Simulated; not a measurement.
# Si_Ca (+2) in a 80-atom cell of CaMg3Si4O12 (C2)

How does the lattice of CaMg3Si4O12 (C2) respond to Si_Ca at charge +2, and which states lie at the filling edge? The model is a cell of 80 host atoms with 1 Ca taken out and 1 Si put in.

Main program and level: unnamed code; plane-wave PAW DFT, PBEsol; relaxation and single points of a defect supercell at fixed charge in a uniform background.

## 1. The starting structure

The cell holds 80 atoms: 3 Ca, 17 Si, 12 Mg and 48 O. Its edges and angles: a = 10.321 Å, b = 9.607 Å, c = 13.176 Å, α = 51.0°, β = 61.9°, γ = 82.7°. It derives from CaMg3Si4O12 (space group C2). Nearest the centre at fractional (0.401, 0.099, 0.901): Si2 at 0.00 Å, O61 at 2.27 Å, O60 at 2.27 Å, O34 at 2.35 Å, O38 at 2.35 Å, O65 at 2.53 Å, O72 at 2.53 Å, O80 at 2.65 Å. The cell carries charge +2.

The host's dielectric constants go in as inputs: principal values (2.94, 2.96, 3.04) for the electrons alone, principal values (7.02, 8.02, 8.51) with the ions, from a response run on this crystal (DFPT, PBEsol) at that run's own cell.

The cell's shortest repeat is 9.6 Å.

## 2. Relaxing the atoms, PBEsol

Random displacements of about 0.05 Å break the site symmetry at the start, so that the relaxation can reach a distorted minimum if there is one. Forces are taken at one point at (¼, ¼, ¼). The cell holds 2 electrons fewer than the neutral one, with a uniform background that keeps it neutral on the whole.

A first try with fixed occupations did not converge (80 cycles in all, 55 s). This run has a Fermi–Dirac width of 0.01 eV.

File qp2.relax_smeared/input.yaml:

```yaml
crystal:
  lattice:
    - [-1.56522574, 8.88673613, 5.01060885]
    - [8.16220748, 0.0, 5.06687067]
    - [9.72743322, 8.88673613, 0.05626182]
  atoms:
    - { symbol: Ca, position: [0.40057932, 0.09942068, 0.40057932] }
    - { symbol: Si, position: [0.40057932, 0.09942068, 0.90057932] }
    - { symbol: Ca, position: [0.90057932, 0.59942068, 0.40057932] }
    - { symbol: Ca, position: [0.90057932, 0.59942068, 0.90057932] }
    - { symbol: Mg, position: [0.20434025, 0.29565975, 0.20434025] }
    - { symbol: Mg, position: [0.20434025, 0.29565975, 0.70434025] }
    - { symbol: Mg, position: [0.70434025, 0.79565975, 0.20434025] }
    - { symbol: Mg, position: [0.70434025, 0.79565975, 0.70434025] }
    - { symbol: Mg, position: [0.04814516, 0.95185484, 0.04814516] }
    - { symbol: Mg, position: [0.04814516, 0.95185484, 0.54814516] }
    - { symbol: Mg, position: [0.54814516, 0.45185484, 0.04814516] }
    - { symbol: Mg, position: [0.54814516, 0.45185484, 0.54814516] }
    - { symbol: Mg, position: [0.37229638, 0.62770362, 0.37229638] }
    - { symbol: Mg, position: [0.37229638, 0.62770362, 0.87229638] }
    - { symbol: Mg, position: [0.87229638, 0.12770362, 0.37229638] }
    - { symbol: Mg, position: [0.87229638, 0.12770362, 0.87229638] }
    - { symbol: Si, position: [0.14703778, 0.34875196, 0.44414835] }
    - { symbol: Si, position: [0.14703778, 0.34875196, 0.94414835] }
    - { symbol: Si, position: [0.64703778, 0.84875196, 0.44414835] }
    - { symbol: Si, position: [0.64703778, 0.84875196, 0.94414835] }
    - { symbol: Si, position: [0.44414835, 0.06006191, 0.14703778] }
    - { symbol: Si, position: [0.44414835, 0.06006191, 0.64703778] }
    - { symbol: Si, position: [0.94414835, 0.56006191, 0.14703778] }
    - { symbol: Si, position: [0.94414835, 0.56006191, 0.64703778] }
    - { symbol: Si, position: [0.10340743, 0.90791398, 0.30247224] }
    - { symbol: Si, position: [0.10340743, 0.90791398, 0.80247224] }
    - { symbol: Si, position: [0.60340743, 0.40791398, 0.30247224] }
    - { symbol: Si, position: [0.60340743, 0.40791398, 0.80247224] }
    - { symbol: Si, position: [0.30247224, 0.68620635, 0.10340743] }
    - { symbol: Si, position: [0.30247224, 0.68620635, 0.60340743] }
    - { symbol: Si, position: [0.80247224, 0.18620635, 0.10340743] }
    - { symbol: Si, position: [0.80247224, 0.18620635, 0.60340743] }
    - { symbol: O, position: [0.18391684, 0.2127018, 0.4063647] }
    - { symbol: O, position: [0.18391684, 0.2127018, 0.9063647] }
    - { symbol: O, position: [0.68391684, 0.7127018, 0.4063647] }
    - { symbol: O, position: [0.68391684, 0.7127018, 0.9063647] }
    - { symbol: O, position: [0.4063647, 0.19701666, 0.18391684] }
    - { symbol: O, position: [0.4063647, 0.19701666, 0.68391684] }
    - { symbol: O, position: [0.9063647, 0.69701666, 0.18391684] }
    - { symbol: O, position: [0.9063647, 0.69701666, 0.68391684] }
    - { symbol: O, position: [0.06554872, 0.04019463, 0.3446763] }
    - { symbol: O, position: [0.06554872, 0.04019463, 0.8446763] }
    - { symbol: O, position: [0.56554872, 0.54019463, 0.3446763] }
    - { symbol: O, position: [0.56554872, 0.54019463, 0.8446763] }
    - { symbol: O, position: [0.3446763, 0.54958035, 0.06554872] }
    - { symbol: O, position: [0.3446763, 0.54958035, 0.56554872] }
    - { symbol: O, position: [0.8446763, 0.04958035, 0.06554872] }
    - { symbol: O, position: [0.8446763, 0.04958035, 0.56554872] }
    - { symbol: O, position: [0.23958827, 0.37304052, 0.00408905] }
    - { symbol: O, position: [0.23958827, 0.37304052, 0.50408905] }
    - { symbol: O, position: [0.73958827, 0.87304052, 0.00408905] }
    - { symbol: O, position: [0.73958827, 0.87304052, 0.50408905] }
    - { symbol: O, position: [0.00408905, 0.38328216, 0.23958827] }
    - { symbol: O, position: [0.00408905, 0.38328216, 0.73958827] }
    - { symbol: O, position: [0.50408905, 0.88328216, 0.23958827] }
    - { symbol: O, position: [0.50408905, 0.88328216, 0.73958827] }
    - { symbol: O, position: [0.01344268, 0.90595329, 0.23249688] }
    - { symbol: O, position: [0.01344268, 0.90595329, 0.73249688] }
    - { symbol: O, position: [0.51344268, 0.40595329, 0.23249688] }
    - { symbol: O, position: [0.51344268, 0.40595329, 0.73249688] }
    - { symbol: O, position: [0.23249688, 0.84810715, 0.01344268] }
    - { symbol: O, position: [0.23249688, 0.84810715, 0.51344268] }
    - { symbol: O, position: [0.73249688, 0.34810715, 0.01344268] }
    - { symbol: O, position: [0.73249688, 0.34810715, 0.51344268] }
    - { symbol: O, position: [0.45978569, 0.79368823, 0.05974129] }
    - { symbol: O, position: [0.45978569, 0.79368823, 0.55974129] }
    - { symbol: O, position: [0.95978569, 0.29368823, 0.05974129] }
    - { symbol: O, position: [0.95978569, 0.29368823, 0.55974129] }
    - { symbol: O, position: [0.05974129, 0.68678478, 0.45978569] }
    - { symbol: O, position: [0.05974129, 0.68678478, 0.95978569] }
    - { symbol: O, position: [0.55974129, 0.18678478, 0.45978569] }
    - { symbol: O, position: [0.55974129, 0.18678478, 0.95978569] }
    - { symbol: O, position: [0.28693546, 0.96796815, 0.1809872] }
    - { symbol: O, position: [0.28693546, 0.96796815, 0.6809872] }
    - { symbol: O, position: [0.78693546, 0.46796815, 0.1809872] }
    - { symbol: O, position: [0.78693546, 0.46796815, 0.6809872] }
    - { symbol: O, position: [0.1809872, 0.56410919, 0.28693546] }
    - { symbol: O, position: [0.1809872, 0.56410919, 0.78693546] }
    - { symbol: O, position: [0.6809872, 0.06410919, 0.28693546] }
    - { symbol: O, position: [0.6809872, 0.06410919, 0.78693546] }
  host:
    repeats: [1, 1, 1]
    atoms:
      - { symbol: Ca, position: [0.40057932, 0.09942068, 0.40057932] }
      - { symbol: Ca, position: [0.40057932, 0.09942068, 0.90057932] }
      # ... 78 more atoms of the perfect host
total_charge: 2
basis:
  ecutwfc: 420
  xc_grid: 2
hamiltonian:
  xc: pbesol
kpoints:
  mp_grid: { grid: [1, 1, 1], shift: [0.25, 0.25, 0.25] }
scf:
  occupations: { method: fermi_dirac, width: 0.01 }
  max_iter: 80
output:
  forces: true
  charged_corrections:
    epsilon: [[2.95, 0.0, 0.03], [0.0, 2.96, 0.0], [0.03, 0.0, 3.03]]
    static_epsilon: [[8.32, 0.0, -0.49], [0.0, 8.02, 0.0], [-0.49, 0.0, 7.21]]
    defect_position: [0.400579, 0.099421, 0.900579]
relax:
  f_tol: 0.02
  max_steps: 80
  random_displacement: { amplitude: 0.05, seed: 9788 }
checkpoint:
  write: "../qp2.relax_smeared.run"
  compress: false
  write_wavefunctions: true
  write_every: 100000
```

Command:

```console
$ dft run input.yaml --threads 4 --pin off --max-ram 7536MiB --backend cpu --events-out ev --progress --plain --runs-dir out
```

Numbers of over 12 decimals in the logs are rounded to 6 here.

The log of the run:

```text
[... repeated set-up lines and file paths are left out, and long positions are rounded to six places ...]
Engine: dft, aarch64-unknown-linux-gnu
Pseudopotentials: kind: paw
Pseudopotential: Ca, paw, valence charge 10, recommended cutoff 420 eV (normal), Ca.paw
Pseudopotential: Si, paw, valence charge 4, recommended cutoff 420 eV (normal), Si.paw
Pseudopotential: Mg, paw, valence charge 10, recommended cutoff 420 eV (normal), Mg.paw
Pseudopotential: O, paw, valence charge 6, recommended cutoff 420 eV (normal), O.paw
Functional definition: PBEsol
  exchange = pbesol_x
  correlation = pbesol_c
Crystal: 80 atoms, lattice volume = 867.851 Å³
Basis set: ecut = 420 eV, 16945 PW (Γ), exchange–correlation on 144×144×180 points (8 copies of the dense FFT grid, shifted against one another)
Bands: 332, of which v1, the nominal top of the filled ones, is band 252 counted from 1 (251 counted from 0)
Symmetry: 1 space group operations
k-points: 1
Non-local potential: Ca, projectors of the file, l = 0: 3, l = 1: 2, l = 2: 2
Non-local potential: Si, projectors of the file, l = 0: 2, l = 1: 2, l = 2: 2
Non-local potential: Mg, projectors of the file, l = 0: 3, l = 1: 2, l = 2: 1
Non-local potential: O, projectors of the file, l = 0: 2, l = 1: 2, l = 2: 1
PAW form: soft (Blöchl's): semilocal exchange-correlation on the pseudo side does not see the compensation charge
PAW frozen core: Ca, regenerated for the run's functional, and the local potential with it (the file was generated under x = pbe(κ = 0.804, μ = 0.219515), c = pbe(β = 0.066725))
PAW frozen core: Si, regenerated for the run's functional, and the local potential with it (the file was generated under x = pbe(κ = 0.804, μ = 0.219515), c = pbe(β = 0.066725))
PAW frozen core: Mg, regenerated for the run's functional, and the local potential with it (the file was generated under x = pbe(κ = 0.804, μ = 0.219515), c = pbe(β = 0.066725))
PAW frozen core: O, regenerated for the run's functional, and the local potential with it (the file was generated under x = pbe(κ = 0.804, μ = 0.219515), c = pbe(β = 0.066725))
PAW one-centre angular grid: Ca, 110 points (default); XC on 64 Gauss nodes
PAW one-centre angular grid: Si, 110 points (default); XC on 64 Gauss nodes
PAW one-centre angular grid: Mg, 110 points (default); XC on 64 Gauss nodes
PAW one-centre angular grid: O, 110 points (default); XC on 64 Gauss nodes
Initial density: superposition of atomic densities (neutral atoms scaled as one to the charged cell's electrons: chi_scale 0, normalization atom), corrected by the library's trained network
Initial wavefunctions: pseudopotential atomic-orbital guess
Functional: x = pbesol(κ = 0.804, μ = 0.123457), c = pbesol(β = 0.046)
SCF iter   1: F=—  HF=-65928.316371 eV  |F-HF|=—  |Δ(HF+E_count)|=         —  Δρ=1.62e-2  dr2=6.42e0  ethr=1.77e-3  ⟨swp⟩=7.0  Hψ=1533  notcnv=0  defer=59
preconditioner: auto → Resta (q_TF=auto, 2.492 Å⁻¹)  ε∞=3.5  [insulator: Δε(μ)=0.887 eV  Ē_g=15.915 eV  σ=0.010 eV  W_gap=1.00  n_scr=216 (ndim 8)  ℏωp=25.3 eV  f_vac=0.004  D(μ)=0.00/eV (n_scr^D=0)  ε∞_Penn≈3.5]
SCF iter   2: F=—  HF=-65926.954424 eV  |F-HF|=—  |Δ(HF+E_count)|=    1.36e0  Δρ=7.27e-3  dr2=1.35e0  ethr=1.27e-3  ⟨swp⟩=3.0  Hψ=391  notcnv=0  defer=75
SCF iter   3: F=—  HF=-65927.411317 eV  |F-HF|=—  |Δ(HF+E_count)|=   4.57e-1  Δρ=2.39e-2  dr2=9.73e0  ethr=2.67e-4  ⟨swp⟩=4.0  Hψ=408  notcnv=0  defer=75  recentre
SCF iter   4: F=—  HF=-65926.935527 eV  |F-HF|=—  |Δ(HF+E_count)|=   4.76e-1  Δρ=1.98e-2  dr2=7.00e0  ethr=2.67e-4  ⟨swp⟩=2.0  Hψ=386  notcnv=0  defer=75
SCF iter   5: F=—  HF=-65926.912588 eV  |F-HF|=—  |Δ(HF+E_count)|=   2.29e-2  Δρ=9.92e-3  dr2=1.73e0  ethr=2.67e-4  ⟨swp⟩=3.0  Hψ=287  notcnv=0  defer=75
SCF iter   6: F=—  HF=-65926.735962 eV  |F-HF|=—  |Δ(HF+E_count)|=   1.77e-1  Δρ=6.26e-3  dr2=5.02e-1  ethr=2.67e-4  ⟨swp⟩=2.0  Hψ=263  notcnv=0  defer=75
SCF iter   7: F=—  HF=-65926.734358 eV  |F-HF|=—  |Δ(HF+E_count)|=   1.60e-3  Δρ=6.17e-3  dr2=6.94e-1  ethr=9.96e-5  ⟨swp⟩=1.0  Hψ=382  notcnv=0  defer=75
SCF iter   8: F=—  HF=-65926.708466 eV  |F-HF|=—  |Δ(HF+E_count)|=   2.59e-2  Δρ=6.19e-3  dr2=6.20e-1  ethr=9.96e-5  ⟨swp⟩=2.0  Hψ=261  notcnv=0  defer=75
SCF iter   9: F=—  HF=-65926.696941 eV  |F-HF|=—  |Δ(HF+E_count)|=   1.15e-2  Δρ=3.55e-3  dr2=1.75e-1  ethr=9.96e-5  ⟨swp⟩=1.0  Hψ=257  notcnv=0  defer=75
SCF iter  10: F=—  HF=-65926.692750 eV  |F-HF|=—  |Δ(HF+E_count)|=   4.19e-3  Δρ=4.82e-3  dr2=4.86e-1  ethr=3.48e-5  ⟨swp⟩=1.0  Hψ=257  notcnv=0  defer=75  recentre
SCF iter  11: F=—  HF=-65926.690089 eV  |F-HF|=—  |Δ(HF+E_count)|=   2.66e-3  Δρ=3.56e-3  dr2=2.35e-1  ethr=3.48e-5  ⟨swp⟩=2.0  Hψ=261  notcnv=0  defer=75
SCF iter  12: F=—  HF=-65926.684034 eV  |F-HF|=—  |Δ(HF+E_count)|=   6.06e-3  Δρ=4.97e-4  dr2=3.50e-3  ethr=3.48e-5  ⟨swp⟩=1.0  Hψ=257  notcnv=0  defer=75
SCF iter  13: F=—  HF=-65926.684345 eV  |F-HF|=—  |Δ(HF+E_count)|=   3.11e-4  Δρ=9.16e-4  dr2=1.45e-2  ethr=6.94e-7  ⟨swp⟩=2.0  Hψ=333  notcnv=0  defer=75
SCF iter  14: F=—  HF=-65926.684064 eV  |F-HF|=—  |Δ(HF+E_count)|=   2.81e-4  Δρ=1.79e-4  dr2=5.89e-4  ethr=6.94e-7  ⟨swp⟩=1.0  Hψ=257  notcnv=0  defer=75
SCF iter  15: F=—  HF=-65926.684060 eV  |F-HF|=—  |Δ(HF+E_count)|=   3.46e-6  Δρ=1.77e-4  dr2=5.84e-4  ethr=1.17e-7  ⟨swp⟩=1.0  Hψ=257  notcnv=0  defer=75
SCF iter  16: F=—  HF=-65926.684053 eV  |F-HF|=—  |Δ(HF+E_count)|=   7.20e-6  Δρ=7.27e-5  dr2=9.63e-5  ethr=1.16e-7  ⟨swp⟩=1.0  Hψ=257  notcnv=0  defer=75
SCF iter  17: F=—  HF=-65926.684052 eV  |F-HF|=—  |Δ(HF+E_count)|=   1.27e-6  Δρ=2.79e-5  dr2=1.38e-5  ethr=1.91e-8  ⟨swp⟩=1.0  Hψ=257  notcnv=0  defer=75
SCF iter  18: F=-65926.684051 eV  HF=-65926.684052 eV  |F-HF|=4.10e-7  |Δ(HF+E_count)|=   2.18e-7  Δρ=5.13e-6  dr2=4.40e-7  ethr=1.98e-9  ⟨swp⟩=3.0  Hψ=577  notcnv=0
SCF 1 converged in 18 iterations: F = -65926.684051 eV  dr2 = 4.40e-7
  greatest PAW one-centre occupation: 1.000 electrons in one spin orbital (limit 2), on the Mg atom at site 11 (counted from 0), in its partial waves of l = 0
relax step   1: F+E_penalty+E_count = -65926.68405127 eV  Δ(F+E_penalty+E_count) = +0.000e0 eV  max|allowed force component| = 3.756e0 eV/Å  Δτ_max = 0.0000 Å  (18 SCF iters, dr2 threshold 1.00e-5 eV, accepted)
[... the SCF cycles and remarks between the steps are left out from here to the last step ...]
relax step   2: F+E_penalty+E_count = -65929.51004967 eV  Δ(F+E_penalty+E_count) = -2.826e0 eV  max|allowed force component| = 2.833e0 eV/Å  Δτ_max = 0.1434 Å  (11 SCF iters, dr2 threshold 1.00e-4 eV, accepted)
relax step   3: F+E_penalty+E_count = -65932.62181067 eV  Δ(F+E_penalty+E_count) = -3.112e0 eV  max|allowed force component| = 3.345e0 eV/Å  Δτ_max = 0.1964 Å  (6 SCF iters, dr2 threshold 1.00e-4 eV, accepted)
relax step   4: F+E_penalty+E_count = -65934.37173362 eV  Δ(F+E_penalty+E_count) = -1.750e0 eV  max|allowed force component| = 2.415e0 eV/Å  Δτ_max = 0.2000 Å  (6 SCF iters, dr2 threshold 1.00e-4 eV, accepted)
relax step   5: F+E_penalty+E_count = -65935.25809827 eV  Δ(F+E_penalty+E_count) = -8.864e-1 eV  max|allowed force component| = 1.210e0 eV/Å  Δτ_max = 0.2000 Å  (6 SCF iters, dr2 threshold 1.00e-4 eV, accepted)
relax step   6: F+E_penalty+E_count = -65935.74567453 eV  Δ(F+E_penalty+E_count) = -4.876e-1 eV  max|allowed force component| = 1.329e0 eV/Å  Δτ_max = 0.1958 Å  (6 SCF iters, dr2 threshold 1.00e-4 eV, accepted)
relax step   7: F+E_penalty+E_count = -65935.94486193 eV  Δ(F+E_penalty+E_count) = -1.992e-1 eV  max|allowed force component| = 2.982e-1 eV/Å  Δτ_max = 0.2000 Å  (6 SCF iters, dr2 threshold 1.00e-4 eV, accepted)
relax step   8: F+E_penalty+E_count = -65935.98209746 eV  Δ(F+E_penalty+E_count) = -3.724e-2 eV  max|allowed force component| = 1.243e-1 eV/Å  Δτ_max = 0.0408 Å  (6 SCF iters, dr2 threshold 5.56e-6 eV, accepted)
relax step   9: F+E_penalty+E_count = -65935.99121343 eV  Δ(F+E_penalty+E_count) = -9.116e-3 eV  max|allowed force component| = 4.122e-2 eV/Å  Δτ_max = 0.0250 Å  (6 SCF iters, dr2 threshold 9.66e-7 eV, accepted)
SCF iter   1: F=—  HF=-65935.993656 eV  |F-HF|=—  |Δ(HF+E_count)|=         —  Δρ=7.60e-4  dr2=3.49e-3  ethr=6.44e-6  ⟨swp⟩=6.0  Hψ=914  notcnv=0  defer=74
SCF iter   2: F=—  HF=-65935.992853 eV  |F-HF|=—  |Δ(HF+E_count)|=   8.03e-4  Δρ=3.95e-4  dr2=9.36e-4  ethr=6.93e-7  ⟨swp⟩=2.0  Hψ=388  notcnv=0  defer=74
SCF iter   3: F=—  HF=-65935.992604 eV  |F-HF|=—  |Δ(HF+E_count)|=   2.49e-4  Δρ=9.46e-5  dr2=6.33e-5  ethr=1.86e-7  ⟨swp⟩=2.0  Hψ=494  notcnv=0  defer=74
SCF iter   4: F=—  HF=-65935.992745 eV  |F-HF|=—  |Δ(HF+E_count)|=   1.40e-4  Δρ=3.31e-5  dr2=6.61e-6  ethr=1.26e-8  ⟨swp⟩=2.0  Hψ=496  notcnv=0  defer=74
SCF iter   5: F=—  HF=-65935.992744 eV  |F-HF|=—  |Δ(HF+E_count)|=   2.98e-7  Δρ=9.20e-6  dr2=5.87e-7  ethr=1.31e-9  ⟨swp⟩=2.0  Hψ=496  notcnv=0  defer=74
SCF iter   6: F=—  HF=-65935.992745 eV  |F-HF|=—  |Δ(HF+E_count)|=   2.11e-7  Δρ=4.00e-6  dr2=1.08e-7  ethr=1.98e-11  ⟨swp⟩=4.0  Hψ=1041  notcnv=0
SCF iter   7: F=-65935.992745 eV  HF=-65935.992745 eV  |F-HF|=2.18e-10  |Δ(HF+E_count)|=   3.84e-9  Δρ=1.21e-6  dr2=1.09e-8  ethr=1.98e-11  ⟨swp⟩=4.0  Hψ=844  notcnv=0
SCF 10 converged in 7 iterations: F = -65935.992745 eV  dr2 = 1.09e-8
relax step  10: F+E_penalty+E_count = -65935.99274452 eV  Δ(F+E_penalty+E_count) = -1.531e-3 eV  max|allowed force component| = 1.003e-2 eV/Å  Δτ_max = 0.0079 Å  (7 SCF iters, accepted)
NSCF: frozen V_eff on 1 k-points
the band table was solved once a step of the walk had ended and its energy, with any forces and stress, was formed, with the checks that follow a solve (1365 applications of the Hamiltonian). They found nothing against the state; [...]
SCF converged after 7 iterations
Free energy (F): -65935.992745 eV
Harris-Foulkes:  -65935.992745 eV  (|F-HF|=2.18e-10)
Internal energy: -65935.992745 eV  (E = F + TS)
E sigma→0 (E₀):  -65935.992745 eV
Fermi energy:    8.007408 eV
--- Per-component energies (eV) ---
  E_band       = -4752.583792
  E_kinetic    = 11026.108857
  E_local      = -39753.439802  (includes V_loc(G=0)·N_el)
  E_nonlocal   = 4065.951565
  E_hartree    = 14252.317069
  E_xc         = -5216.378333
  E_vxc        = -6292.912653  (∫ρ·V_xc dr)
  E_paw        = -21708.627318  (= ΣΔE_a)
  E_vpaw       = -2303.046882  (= ΣTr[D̂ρ^β])
  E_aug_tail   = 0.121053  (compensation charges beyond the density's cutoff)
  E_ewald      = -28605.338917
  E_core_change = 3.293081  (= ΣΔE_core)
  E_smearing   = -0.000000  (= −TS)
  E_closure    = -0.000000  (closes the sum)
  E_deformation_potential = 30.553784  (in the stress; not in F)
  Σ components = -65935.992745   (vs F -65935.992745, Δ=0.00e0)
--- Forces (eV/Å), atoms counted from 1 ---
  atom   1  Ca     0.00064661    -0.00331403    -0.00269649
  atom   2  Si     0.00046987     0.01003144    -0.00163347
  [... 25 atoms left out ...]
  atom  28  Si    -0.00178526    -0.00124798    -0.00012336
  [... 5 atoms left out ...]
  atom  34  O     -0.00344217     0.00425797     0.00052012
  [... 3 atoms left out ...]
  atom  38  O      0.00623361     0.00025078    -0.00251657
  [... 21 atoms left out ...]
  atom  60  O      0.00451829    -0.00467731     0.00144241
  atom  61  O     -0.00136088    -0.00575988     0.00059284
  [... 3 atoms left out ...]
  atom  65  O     -0.00060532    -0.00077850    -0.00327465
  [... 6 atoms left out ...]
  atom  72  O      0.00247201     0.00042458    -0.00052845
  atom  73  O      0.00203975    -0.00096702     0.00093195
  [... 6 atoms left out ...]
  atom  80  O     -0.00054248     0.00139927     0.00012146
  max |Σ_I F_I| component: 5.31e-5 eV/Å
--- Charged-cell corrections in eV (Makov–Payne, q = +2.000 e, ε = [[8.320, 0.000, -0.490], [0.000, 8.020, 0.000], [-0.490, 0.000, 7.210]]) ---
  F (periodic)     = -65935.992745  (uncorrected; the corrections below are reported, never added to it)
  E_corr1          = +1.109606  (monopole, q²α_M/2ε̄L, of the cell on which ε is isotropic)
  F Makov-Payne    = -65934.883138  (F + E_corr1; no measured alignment; for a localised charge, not one spread in a band: unchecked)
  no potential alignment in this run, which stands beside a crystal: run the host's input off dft write-host-input, and read the two finished runs by dft place-levels (neither reads a slab, a wire or a sheet, whose cell leaves a vacuum)
--- Band table (eV) ---
  k-point 0: bands = ["-66.8456", "-66.7870", "-66.7812", "-66.5520", [... 324 left out ...] "16.7870", "16.8241", "16.9546", "16.9638"]
--- Relaxed structure (10 steps of the walk, 10 accepted, 0 SCFs on fresh bases) ---
  F+E_penalty+E_count = -65935.99274452 eV   max|allowed force component| = 1.003e-2 eV/Å
  atoms:
    - { symbol: Ca, position: [0.396961, 0.101916, 0.400624] }
    - { symbol: Si, position: [0.355241, 0.145585, 0.854855] }
    [... 25 atoms left out ...]
    - { symbol: Si, position: [0.592400, 0.371508, 0.826649] }
    [... 5 atoms left out ...]
    - { symbol: O, position: [0.195800, 0.213406, 0.901286] }
    [... 3 atoms left out ...]
    - { symbol: O, position: [0.402233, 0.190772, 0.695335] }
    [... 21 atoms left out ...]
    - { symbol: O, position: [0.484521, 0.306490, 0.790773] }
    - { symbol: O, position: [0.290904, 0.919529, -0.015724] }
    [... 3 atoms left out ...]
    - { symbol: O, position: [0.476371, 0.776714, 0.078944] }
    [... 6 atoms left out ...]
    - { symbol: O, position: [0.579075, 0.169043, 0.976337] }
    - { symbol: O, position: [0.291384, 0.935289, 0.209349] }
    [... 6 atoms left out ...]
    - { symbol: O, position: [0.709038, 0.065152, 0.791142] }
```

It took 2 min on 4 threads of Arm Neoverse V2, shared host; peak memory 2 GiB.

(Part 1 of 2 ends here.)

[Logs are printed without paths, hosts, clocks, repeated set-up lines and the standing remarks that a program may print on its own settings, such as how far it seeks lower states.]

[Hosts, paths, dates, database ids (printed as entryN), source tags and the programs' standing remarks are cut or masked in the printed files.]

[A defect's name tells the site on which it was built; relaxed atoms can leave that site.]

[For some hosts the program warned that the k-mesh of the response run may be too coarse for force constants and the static dielectric constant; such warnings are not shown here.]
